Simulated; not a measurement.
**The ZnS/ZnSe superlattice along [001]: levels across the interface**

Wanted: how the levels line up in the ZnS/ZnSe superlattice along [001].

Program: an electronic-structure code. Level of theory: DFT, LDA, plane-wave PAW, default files, scalar-relativistic. Results are calculated unless marked as measured.

## Step 1: Starting point

The cell holds 16 atoms: 8 Zn, 4 S and 4 Se. Its edges and angles: a = 3.961 Å, b = 3.961 Å, c = 21.853 Å, α = 90.0°, β = 90.0°, γ = 90.0°. It derives from ZnS and ZnSe. How the cell was made: superlattice; lower half ZnS; upper half ZnSe; 8 atomic planes a side; in-plane lattice 5.6017 Å as the cubic edge; in-plane lattice (Å): 5.6017. The structure's axis is c.

Structure file:

```cif
data_structure
_symmetry_space_group_name_H-M 'P 1'
_symmetry_Int_Tables_number 1
_cell_length_a 3.9610
_cell_length_b 3.9610
_cell_length_c 21.8532
_cell_angle_alpha 90.000
_cell_angle_beta 90.000
_cell_angle_gamma 90.000
_cell_volume 342.87
loop_
_atom_site_label
_atom_site_type_symbol
_atom_site_fract_x
_atom_site_fract_y
_atom_site_fract_z
_atom_site_occupancy
Zn1 Zn 0.00000 0.00000 0.00000 1
S2 S 0.50000 0.00000 0.05933 1
Zn3 Zn 0.50000 0.50000 0.11867 1
S4 S 0.00000 0.50000 0.17800 1
Zn5 Zn 0.00000 0.00000 0.23733 1
S6 S 0.50000 0.00000 0.29667 1
Zn7 Zn 0.50000 0.50000 0.35600 1
S8 S 0.00000 0.50000 0.41534 1
Zn9 Zn 0.00000 0.00000 0.47467 1
Se10 Se 0.50000 0.00000 0.54034 1
Zn11 Zn 0.50000 0.50000 0.60600 1
Se12 Se 0.00000 0.50000 0.67167 1
Zn13 Zn 0.00000 0.00000 0.73733 1
Se14 Se 0.50000 0.00000 0.80300 1
Zn15 Zn 0.50000 0.50000 0.86867 1
Se16 Se 0.00000 0.50000 0.93433 1
```

## Step 2: Relaxing the atoms

Atoms near a foreign or missing neighbour move off the ideal sites, so they are relaxed first.

input.yaml

```yaml
crystal:
  lattice:
    - [3.9610000562, 0.0, 0.0]
    - [0.0, 3.9610000562, 0.0]
    - [0.0, 0.0, 21.85324]
  atoms:
    - { symbol: Zn, position: [0.0, 0.0, 0.0] }
    - { symbol: S, position: [0.5, 0.0, 0.0593336503] }
    - { symbol: Zn, position: [0.5, 0.5, 0.1186673006] }
    - { symbol: S, position: [0.0, 0.5, 0.1780009509] }
    - { symbol: Zn, position: [0.0, 0.0, 0.2373346012] }
    - { symbol: S, position: [0.5, 0.0, 0.2966682515] }
    - { symbol: Zn, position: [0.5, 0.5, 0.3560019018] }
    - { symbol: S, position: [0.0, 0.5, 0.4153355521] }
    - { symbol: Zn, position: [0.0, 0.0, 0.4746692024] }
    - { symbol: Se, position: [0.5, 0.0, 0.5403355521] }
    - { symbol: Zn, position: [0.5, 0.5, 0.6060019018] }
    - { symbol: Se, position: [0.0, 0.5, 0.6716682515] }
    - { symbol: Zn, position: [0.0, 0.0, 0.7373346012] }
    - { symbol: Se, position: [0.5, 0.0, 0.8030009509] }
    - { symbol: Zn, position: [0.5, 0.5, 0.8686673006] }
    - { symbol: Se, position: [0.0, 0.5, 0.9343336503] }
kpoints:
  mp_grid: { grid: [6, 6, 2] }
scf:
  occupations: { method: fermi_dirac, width: 0.02 }
  n_extra_bands: 16
hamiltonian:
  xc: lda
  pseudopotentials: { kind: paw }
output:
  forces: true
relax:
  f_tol: 0.03
  max_steps: 40
  cell: { fix: [a, b, angles] }
```

The run is started by

```
$ dft run input.yaml --threads 3 --pin off --max-ram 8192MiB --backend cpu --events-out ev --progress --plain --runs-dir out
```

Numbers of over 12 decimals in the logs are rounded to 6 here.

Log:

```text
scf.n_extra_bands = 16 over 92 filled bands (N_el = 184.0): the run solves 108 bands
Engine: dft, x86_64-unknown-linux-gnu
Pseudopotentials: kind: paw
Pseudopotential: Zn, paw, valence charge 12, recommended cutoff 420 eV (normal), Zn.paw
Pseudopotential: S, paw, valence charge 6, recommended cutoff 420 eV (normal), S.paw
Pseudopotential: Se, paw, valence charge 16, recommended cutoff 420 eV (normal), Se.paw
Functional definition: SPW92
  exchange = slater_x
  correlation = pw_c
Crystal: 16 atoms, lattice volume = 342.867 Å³
Basis set: ecut = 420 eV, 6745 PW (Γ)
Bands: 108, of which v1, the nominal top of the filled ones, is band 92 counted from 1 (91 counted from 0)
Symmetry: 8 space group operations
Space group: P-4m2 (ITA 115), of the structure as read, at distance tolerance 7.0e-5 Å
k-points: 20 of 72
Non-local potential: Zn, projectors of the file, l = 0: 2, l = 1: 2, l = 2: 3, l = 3: 1
Non-local potential: S, projectors of the file, l = 0: 2, l = 1: 2, l = 2: 2
Non-local potential: Se, projectors of the file, l = 0: 2, l = 1: 2, l = 2: 3, l = 3: 1
PAW form: soft (Blöchl's): semilocal exchange-correlation on the pseudo side does not see the compensation charge
PAW frozen core: Zn, regenerated for the run's functional, and the local potential with it (the file was generated under x = pbe(κ = 0.804, μ = 0.219515), c = pbe(β = 0.066725))
PAW frozen core: S, regenerated for the run's functional, and the local potential with it (the file was generated under x = pbe(κ = 0.804, μ = 0.219515), c = pbe(β = 0.066725))
PAW frozen core: Se, regenerated for the run's functional, and the local potential with it (the file was generated under x = pbe(κ = 0.804, μ = 0.219515), c = pbe(β = 0.066725))
PAW one-centre angular grid: Zn, 590 points (default); XC on 64 Gauss nodes
PAW one-centre angular grid: S, 110 points (default); XC on 64 Gauss nodes
PAW one-centre angular grid: Se, 590 points (default); XC on 64 Gauss nodes
Initial density: superposition of atomic densities (neutral atoms: chi_scale 0, normalization atom), corrected by the library's trained network
Initial wavefunctions: pseudopotential atomic-orbital guess
Functional: x = slater, c = lda
SCF iter   1: F=—  HF=-50992.705115 eV  |F-HF|=—  |Δ(HF+E_count)|=         —  Δρ=6.37e-3  dr2=1.24e-1  ethr=1.77e-3  ⟨swp⟩=6.0  Hψ=8623  notcnv=0  defer=15
preconditioner: auto → Resta (q_TF=auto, 2.459 Å⁻¹)  ε∞=6.4  [insulator: Δε(μ)=1.263 eV  Ē_g=10.329 eV  σ=0.020 eV  W_gap=1.00  n_scr=96 (ndim 8)  ℏωp=24.1 eV  f_vac=0.075  D(μ)=0.00/eV (n_scr^D=0)  ε∞_Penn≈6.4]
SCF iter   2: F=—  HF=-50992.673571 eV  |F-HF|=—  |Δ(HF+E_count)|=   3.15e-2  Δρ=2.87e-3  dr2=3.03e-2  ethr=6.74e-5  ⟨swp⟩=3.0  Hψ=4010  notcnv=0  defer=181
SCF iter   3: F=—  HF=-50992.668078 eV  |F-HF|=—  |Δ(HF+E_count)|=   5.49e-3  Δρ=1.96e-3  dr2=6.76e-3  ethr=1.65e-5  ⟨swp⟩=2.1  Hψ=3438  notcnv=0  defer=181
SCF iter   4: F=—  HF=-50992.664802 eV  |F-HF|=—  |Δ(HF+E_count)|=   3.28e-3  Δρ=4.36e-4  dr2=5.66e-4  ethr=3.67e-6  ⟨swp⟩=2.0  Hψ=3372  notcnv=0  defer=181
SCF iter   5: F=—  HF=-50992.664798 eV  |F-HF|=—  |Δ(HF+E_count)|=   4.17e-6  Δρ=9.61e-5  dr2=4.38e-5  ethr=3.08e-7  ⟨swp⟩=2.5  Hψ=3347  notcnv=0  defer=181
SCF iter   6: F=—  HF=-50992.664942 eV  |F-HF|=—  |Δ(HF+E_count)|=   1.44e-4  Δρ=3.15e-5  dr2=3.89e-6  ethr=2.38e-8  ⟨swp⟩=2.0  Hψ=2381  notcnv=0  defer=181
SCF iter   7: F=—  HF=-50992.664943 eV  |F-HF|=—  |Δ(HF+E_count)|=   1.67e-6  Δρ=2.38e-5  dr2=1.09e-6  ethr=2.11e-9  ⟨swp⟩=2.0  Hψ=3809  notcnv=0  defer=181
SCF iter   8: F=-50992.664942 eV  HF=-50992.664943 eV  |F-HF|=8.24e-9  |Δ(HF+E_count)|=   7.01e-7  Δρ=6.11e-6  dr2=8.88e-8  ethr=5.43e-11  ⟨swp⟩=3.5  Hψ=8943  notcnv=0
SCF 1 converged in 8 iterations: F = -50992.664942 eV  dr2 = 8.88e-8
  greatest PAW one-centre occupation: 1.000 electrons in one spin orbital (limit 2), on the Se atom at site 13 (counted from 0), in its partial waves of l = 2
relax step   1: F+E_penalty+E_count = -50992.66494250 eV  Δ(F+E_penalty+E_count) = +0.000e0 eV  max|allowed force component| = 4.108e-2 eV/Å  Δτ_max = 0.0000 Å  P = -4.569 GPa  Ω = 342.867 Å³  fix = [a, b, alpha, beta, gamma]  reactions: a -4.895, b -4.895 GPa  (8 SCF iters, dr2 threshold 1.00e-7 eV, accepted)
Crystal: 16 atoms, lattice volume = 331.476 Å³
Basis set: ecut = 420 eV, 6519 PW (Γ)
Initial density: handed on by an earlier stage of this run
Initial wavefunctions: those handed on with the density
iter 1 solved again at ethr=1.95e-5 eV; its pass at ethr=3.10e-3 eV (dr2=3.59e-2 eV) is discarded
SCF iter   1: F=—  HF=-50992.854245 eV  |F-HF|=—  |Δ(HF+E_count)|=         —  Δρ=1.99e-3  dr2=3.59e-2  ethr=1.95e-5  ⟨swp⟩=3.5  Hψ=11764  notcnv=0  defer=1
preconditioner: auto → Resta (q_TF=auto, 2.473 Å⁻¹)  ε∞=6.4  [insulator: Δε(μ)=1.397 eV  Ē_g=10.496 eV  σ=0.020 eV  W_gap=1.00  n_scr=96 (ndim 8)  ℏωp=24.5 eV  f_vac=0.046  D(μ)=0.00/eV (n_scr^D=0)  ε∞_Penn≈6.4]
SCF iter   2: F=—  HF=-50992.849033 eV  |F-HF|=—  |Δ(HF+E_count)|=   5.21e-3  Δρ=1.11e-3  dr2=8.83e-3  ethr=1.95e-5  ⟨swp⟩=3.3  Hψ=2611  notcnv=0  defer=7
SCF iter   3: F=—  HF=-50992.847545 eV  |F-HF|=—  |Δ(HF+E_count)|=   1.49e-3  Δρ=2.73e-4  dr2=3.09e-4  ethr=4.80e-6  ⟨swp⟩=2.9  Hψ=2877  notcnv=0  defer=13
SCF iter   4: F=—  HF=-50992.847793 eV  |F-HF|=—  |Δ(HF+E_count)|=   2.48e-4  Δρ=2.84e-4  dr2=1.57e-4  ethr=1.68e-7  ⟨swp⟩=2.0  Hψ=3991  notcnv=0  defer=18
SCF iter   5: F=—  HF=-50992.847687 eV  |F-HF|=—  |Δ(HF+E_count)|=   1.06e-4  Δρ=7.45e-5  dr2=1.46e-5  ethr=8.55e-8  ⟨swp⟩=2.1  Hψ=3422  notcnv=0  defer=18
SCF iter   6: F=-50992.847682 eV  HF=-50992.847683 eV  |F-HF|=8.80e-7  |Δ(HF+E_count)|=   3.86e-6  Δρ=1.56e-5  dr2=8.02e-7  ethr=8.70e-10  ⟨swp⟩=3.2  Hψ=9929  notcnv=0
SCF 2 converged in 6 iterations: F = -50992.847682 eV  dr2 = 8.02e-7
  greatest PAW one-centre occupation: 1.000 electrons in one spin orbital (limit 2), on the Se atom at site 9 (counted from 0), in its partial waves of l = 2
relax step   2: F+E_penalty+E_count = -50992.84768200 eV  Δ(F+E_penalty+E_count) = -1.827e-1 eV  max|allowed force component| = 7.060e-2 eV/Å  Δτ_max = 0.0085 Å  P = -2.536 GPa  Ω = 331.476 Å³  energy of the carried Pulay correction = +3.061e-3 eV  fix = [a, b, alpha, beta, gamma]  reactions: a -3.273, b -3.273 GPa  (6 SCF iters, dr2 threshold 1.60e-6 eV, accepted)
Crystal: 16 atoms, lattice volume = 327.091 Å³
Basis set: ecut = 420 eV, 6429 PW (Γ)
iter 1 solved again at ethr=8.39e-6 eV; its pass at ethr=3.10e-3 eV (dr2=1.54e-2 eV) is discarded
SCF iter   1: F=—  HF=-50992.870108 eV  |F-HF|=—  |Δ(HF+E_count)|=         —  Δρ=2.60e-3  dr2=1.51e-2  ethr=8.39e-6  ⟨swp⟩=2.9  Hψ=11024  notcnv=0  defer=1
preconditioner: auto → Resta (q_TF=auto, 2.479 Å⁻¹)  ε∞=6.5  [insulator: Δε(μ)=1.431 eV  Ē_g=10.548 eV  σ=0.020 eV  W_gap=1.00  n_scr=96 (ndim 8)  ℏωp=24.6 eV  f_vac=0.045  D(μ)=0.00/eV (n_scr^D=0)  ε∞_Penn≈6.5]
SCF iter   2: F=—  HF=-50992.866257 eV  |F-HF|=—  |Δ(HF+E_count)|=   3.85e-3  Δρ=1.30e-3  dr2=3.49e-3  ethr=8.23e-6  ⟨swp⟩=3.4  Hψ=3350  notcnv=0
SCF iter   3: F=—  HF=-50992.865411 eV  |F-HF|=—  |Δ(HF+E_count)|=   8.47e-4  Δρ=1.96e-4  dr2=1.11e-4  ethr=1.90e-6  ⟨swp⟩=2.6  Hψ=4147  notcnv=0
SCF iter   4: F=—  HF=-50992.865556 eV  |F-HF|=—  |Δ(HF+E_count)|=   1.46e-4  Δρ=1.71e-4  dr2=6.08e-5  ethr=6.03e-8  ⟨swp⟩=2.2  Hψ=4008  notcnv=0
SCF iter   5: F=—  HF=-50992.865525 eV  |F-HF|=—  |Δ(HF+E_count)|=   3.15e-5  Δρ=3.05e-5  dr2=3.53e-6  ethr=3.30e-8  ⟨swp⟩=2.0  Hψ=3440  notcnv=0
SCF iter   6: F=-50992.865525 eV  HF=-50992.865525 eV  |F-HF|=1.67e-8  |Δ(HF+E_count)|=   2.10e-7  Δρ=1.15e-5  dr2=5.67e-7  ethr=8.70e-10  ⟨swp⟩=5.0  Hψ=9142  notcnv=0
SCF 3 converged in 6 iterations: F = -50992.865525 eV  dr2 = 5.67e-7
relax step   3: F+E_penalty+E_count = -50992.86552475 eV  Δ(F+E_penalty+E_count) = -1.784e-2 eV  max|allowed force component| = 1.179e-2 eV/Å  Δτ_max = 0.0386 Å  P = -1.672 GPa  Ω = 327.091 Å³  energy of the carried Pulay correction = +4.267e-3 eV  fix = [a, b, alpha, beta, gamma]  reactions: a -2.532, b -2.532 GPa  (6 SCF iters, dr2 threshold 1.60e-6 eV, accepted)
Initial wavefunctions: pseudopotential atomic-orbital guess (no wavefunctions were taken with the density)
iter 1 solved again at ethr=3.84e-8 eV; its pass at ethr=3.10e-3 eV (dr2=7.06e-5 eV) is discarded
SCF iter   1: F=—  HF=-50992.861394 eV  |F-HF|=—  |Δ(HF+E_count)|=         —  Δρ=6.49e-5  dr2=2.90e-6  ethr=3.84e-8  ⟨swp⟩=4.0  Hψ=15670  notcnv=0  defer=1
preconditioner: auto → Resta (q_TF=auto, 2.479 Å⁻¹)  ε∞=6.5  [insulator: Δε(μ)=1.426 eV  Ē_g=10.544 eV  σ=0.020 eV  W_gap=1.00  n_scr=96 (ndim 8)  ℏωp=24.6 eV  f_vac=0.047  D(μ)=0.00/eV (n_scr^D=0)  ε∞_Penn≈6.5]
SCF iter   2: F=—  HF=-50992.861600 eV  |F-HF|=—  |Δ(HF+E_count)|=   2.06e-4  Δρ=6.16e-5  dr2=5.14e-6  ethr=1.57e-9  ⟨swp⟩=2.0  Hψ=4033  notcnv=0  defer=1
SCF iter   3: F=—  HF=-50992.861600 eV  |F-HF|=—  |Δ(HF+E_count)|=   7.00e-8  Δρ=1.56e-5  dr2=2.48e-7  ethr=1.57e-9  ⟨swp⟩=2.0  Hψ=3325  notcnv=0  defer=1
SCF iter   4: F=—  HF=-50992.861599 eV  |F-HF|=—  |Δ(HF+E_count)|=   3.23e-7  Δρ=2.47e-6  dr2=2.23e-8  ethr=1.35e-10  ⟨swp⟩=2.0  Hψ=3523  notcnv=0  defer=1
SCF iter   5: F=—  HF=-50992.861599 eV  |F-HF|=—  |Δ(HF+E_count)|=   1.32e-8  Δρ=1.66e-6  dr2=7.86e-9  ethr=1.21e-11  ⟨swp⟩=2.0  Hψ=3991  notcnv=0  defer=1
SCF iter   6: F=—  HF=-50992.861599 eV  |F-HF|=—  |Δ(HF+E_count)|=   6.50e-9  Δρ=6.49e-7  dr2=1.55e-9  ethr=4.27e-12  ⟨swp⟩=2.0  Hψ=3670  notcnv=0  defer=1
SCF iter   7: F=—  HF=-50992.861599 eV  |F-HF|=—  |Δ(HF+E_count)|=  4.22e-10  Δρ=6.90e-7  dr2=9.25e-10  ethr=1.00e-12  ⟨swp⟩=2.0  Hψ=3431  notcnv=0  defer=1
SCF iter   8: F=-50992.861599 eV  HF=-50992.861599 eV  |F-HF|=7.28e-11  |Δ(HF+E_count)|=  5.09e-10  Δρ=1.41e-7  dr2=3.83e-11  ethr=1.00e-12  ⟨swp⟩=3.8  Hψ=9517  notcnv=0
SCF 4 converged in 8 iterations: F = -50992.861599 eV  dr2 = 3.83e-11
  greatest PAW one-centre occupation: 1.000 electrons in one spin orbital (limit 2), on the Se atom at site 15 (counted from 0), in its partial waves of l = 2
relax step   4: F+E_penalty+E_count = -50992.86159938 eV  Δ(F+E_penalty+E_count) = +3.925e-3 eV  max|allowed force component| = 1.183e-2 eV/Å  Δτ_max = 0.0000 Å  P = -1.673 GPa  Ω = 327.091 Å³  fix = [a, b, alpha, beta, gamma]  reactions: a -2.530, b -2.530 GPa  stress off target by 4.19e-2 GPa on what of the cell is left free  SCF on the basis re-selected at this cell (its energy is not comparable with the rows above)  (8 SCF iters)
basis re-selected at this cell: Δ(F+E_penalty+E_count) = +3.925e-3 eV, ΔP = -0.001 GPa vs the last step (what re-selecting the basis moved, of the pressure what is left beyond the Pulay correction that the steps carried, after the strain that the cell walked since its last selection, with what the two solves' SCF thresholds leave and, on support functions, any second-order correction that the steps lacked; it is no measure of the basis error at this ecutwfc). The dense FFT grid was sized anew with the basis: this SCF ran on 27×27×144 points, the steps before it on 27×27×150, so part of this shift can come from that change (see relax.cell in the input reference). [rest of the remark cut]
SCF converged after 8 iterations
Free energy (F): -50992.861599 eV
Harris-Foulkes:  -50992.861599 eV  (|F-HF|=7.28e-11)
Internal energy: -50992.861599 eV  (E = F + TS)
E sigma→0 (E₀):  -50992.861599 eV
Fermi energy:    7.368028 eV
--- Per-component energies (eV) ---
  E_band       = -1515.625834
  E_kinetic    = 1964.477844
  E_local      = -29942.686222  (includes V_loc(G=0)·N_el)
  E_nonlocal   = 2694.807522
  E_hartree    = 13647.907785
  E_xc         = -1886.386289
  E_vxc        = -1176.861740  (∫ρ·V_xc dr)
  E_paw        = -23632.746082  (= ΣΔE_a)
  E_vpaw       = -2351.173252  (= ΣTr[D̂ρ^β])
  E_aug_tail   = -0.005278  (compensation charges beyond the density's cutoff)
  E_ewald      = -13860.170249
  E_core_change = 21.939370  (= ΣΔE_core)
  E_smearing   = -0.000000  (= −TS)
  E_closure    = -0.000000  (closes the sum)
  Σ components = -50992.861599   (vs F -50992.861599, Δ=0.00e0)
--- Forces (eV/Å), atoms counted from 1 ---
  atom   1  Zn     0.00000000    -0.00000000     0.00328555
  atom   2  S     -0.00000000     0.00000000    -0.01094297
  atom   3  Zn     0.00000000    -0.00000000     0.00138663
  atom   4  S     -0.00000000     0.00000000     0.00068430
  atom   5  Zn     0.00000000    -0.00000000     0.00000000
  atom   6  S     -0.00000000     0.00000000    -0.00068430
  atom   7  Zn     0.00000000    -0.00000000    -0.00138663
  atom   8  S     -0.00000000     0.00000000     0.01094297
  atom   9  Zn     0.00000000    -0.00000000    -0.00328555
  atom  10  Se    -0.00000000     0.00000000     0.01182873
  atom  11  Zn     0.00000000    -0.00000000    -0.00198399
  atom  12  Se    -0.00000000     0.00000000    -0.00140687
  atom  13  Zn     0.00000000    -0.00000000     0.00000000
  atom  14  Se    -0.00000000     0.00000000     0.00140687
  atom  15  Zn     0.00000000    -0.00000000     0.00198399
  atom  16  Se    -0.00000000     0.00000000    -0.01182873
  max |Σ_I F_I| component: 8.90e-16 eV/Å
--- Stress (GPa, compression-positive) ---
       -2.530115       0.000000      -0.000000
        0.000000      -2.530115      -0.000000
       -0.000000      -0.000000       0.041946
  P = ⅓ Tr σ = -1.6728 GPa (-16.728 kbar)
--- Relaxed structure (3 steps of the walk, 3 accepted, 1 SCFs on fresh bases) ---
  F+E_penalty+E_count = -50992.86159938 eV   max|allowed force component| = 1.183e-2 eV/Å   (the final SCF, on the basis selected at the relaxed cell)
  cell:  # Å, volume = 327.0905 Å³
    - [3.9610000562, 0.0, 0]
    - [0.0, 3.9610000562, 0.0]
    - [0, 0.0, 20.847706]
  atoms:
    - { symbol: Zn, position: [0, 0.0, 0.00215176] }
    - { symbol: S, position: [0.500000, 0.0, 0.061110] }
    - { symbol: Zn, position: [0.500000, 0.500000, 0.119927] }
    - { symbol: S, position: [0, 0.500000, 0.178616] }
    - { symbol: Zn, position: [0, 0.0, 0.2373346012] }
    - { symbol: S, position: [0.500000, 0.0, 0.296053] }
    - { symbol: Zn, position: [0.500000, 0.500000, 0.354742] }
    - { symbol: S, position: [0, 0.500000, 0.413559] }
    - { symbol: Zn, position: [0, 0.0, 0.472517] }
    - { symbol: Se, position: [0.500000, 0.0, 0.538660] }
    - { symbol: Zn, position: [0.500000, 0.500000, 0.604801] }
    - { symbol: Se, position: [0, 0.500000, 0.671081] }
    - { symbol: Zn, position: [0, 0.0, 0.7373346012] }
    - { symbol: Se, position: [0.500000, 0.0, 0.803588] }
    - { symbol: Zn, position: [0.500000, 0.500000, 0.869868] }
    - { symbol: Se, position: [0, 0.500000, 0.936009] }
```

Run time: 72 s. Hardware: 3 threads of Intel Xeon at 2.80GHz (Skylake/Cascade Lake), shared host; peak memory 1.2 GiB; 3.3 min of CPU time.

Step by step:

```csv
step,energy less that of the first step (eV),largest force component (eV/Å),pressure (GPa),volume (Å³)
1,0.0000,0.0411,-4.57,342.87
2,-0.1827,0.0706,-2.54,331.48
3,-0.2006,0.0118,-1.67,327.09
4*,-0.1967,0.0118,-1.67,327.09
```

Relaxation steps marked * repeat the geometry before them on a plane-wave basis chosen anew for their cell, so energy and pressure can jump there.

The run keeps the 8 symmetry operations that it works with, so distortions that break them were not tested.

```csv
cell as run,before,after,change
a (Å),3.961,3.961,+0.0 %
b (Å),3.961,3.961,+0.0 %
c (Å),21.853,20.848,-4.6 %
volume (Å³/atom),21.43,20.44,-4.6 %
```

The atoms that moved most (Å, as changes of fractional coordinates times the final cell):

```csv
atom,dx,dy,dz,length
Zn9,0.000,0.000,-0.045,0.045
Zn1,0.000,0.000,0.045,0.045
S2,0.000,0.000,0.037,0.037
S8,0.000,0.000,-0.037,0.037
Se16,0.000,0.000,0.035,0.035
Se10,0.000,0.000,-0.035,0.035
Zn3,0.000,0.000,0.026,0.026
Zn7,0.000,0.000,-0.026,0.026
```

Numbers from this step:

```
free energy         : -50992.8616 eV
Fermi energy        : 7.368 eV
gap by band count   : 1.426 eV
symmetry operations : 8
pressure            : -1.673 GPa
```

The relaxation ends with a largest force component of 0.012 eV/Å.

(Part 1 of 3 ends here.)

[Logs are printed without paths, hosts, clocks, repeated set-up lines and the standing remarks that a program may print on its own settings, such as how far it seeks lower states.]

[Hosts, paths, dates, database ids (printed as entryN), source tags and the programs' standing remarks are cut or masked in the printed files.]

[Maps of the electrostatic potential energy from the program leave out the sawtooth potential of an applied field or a dipole correction, so their vacuum need not be flat; work functions include it.]
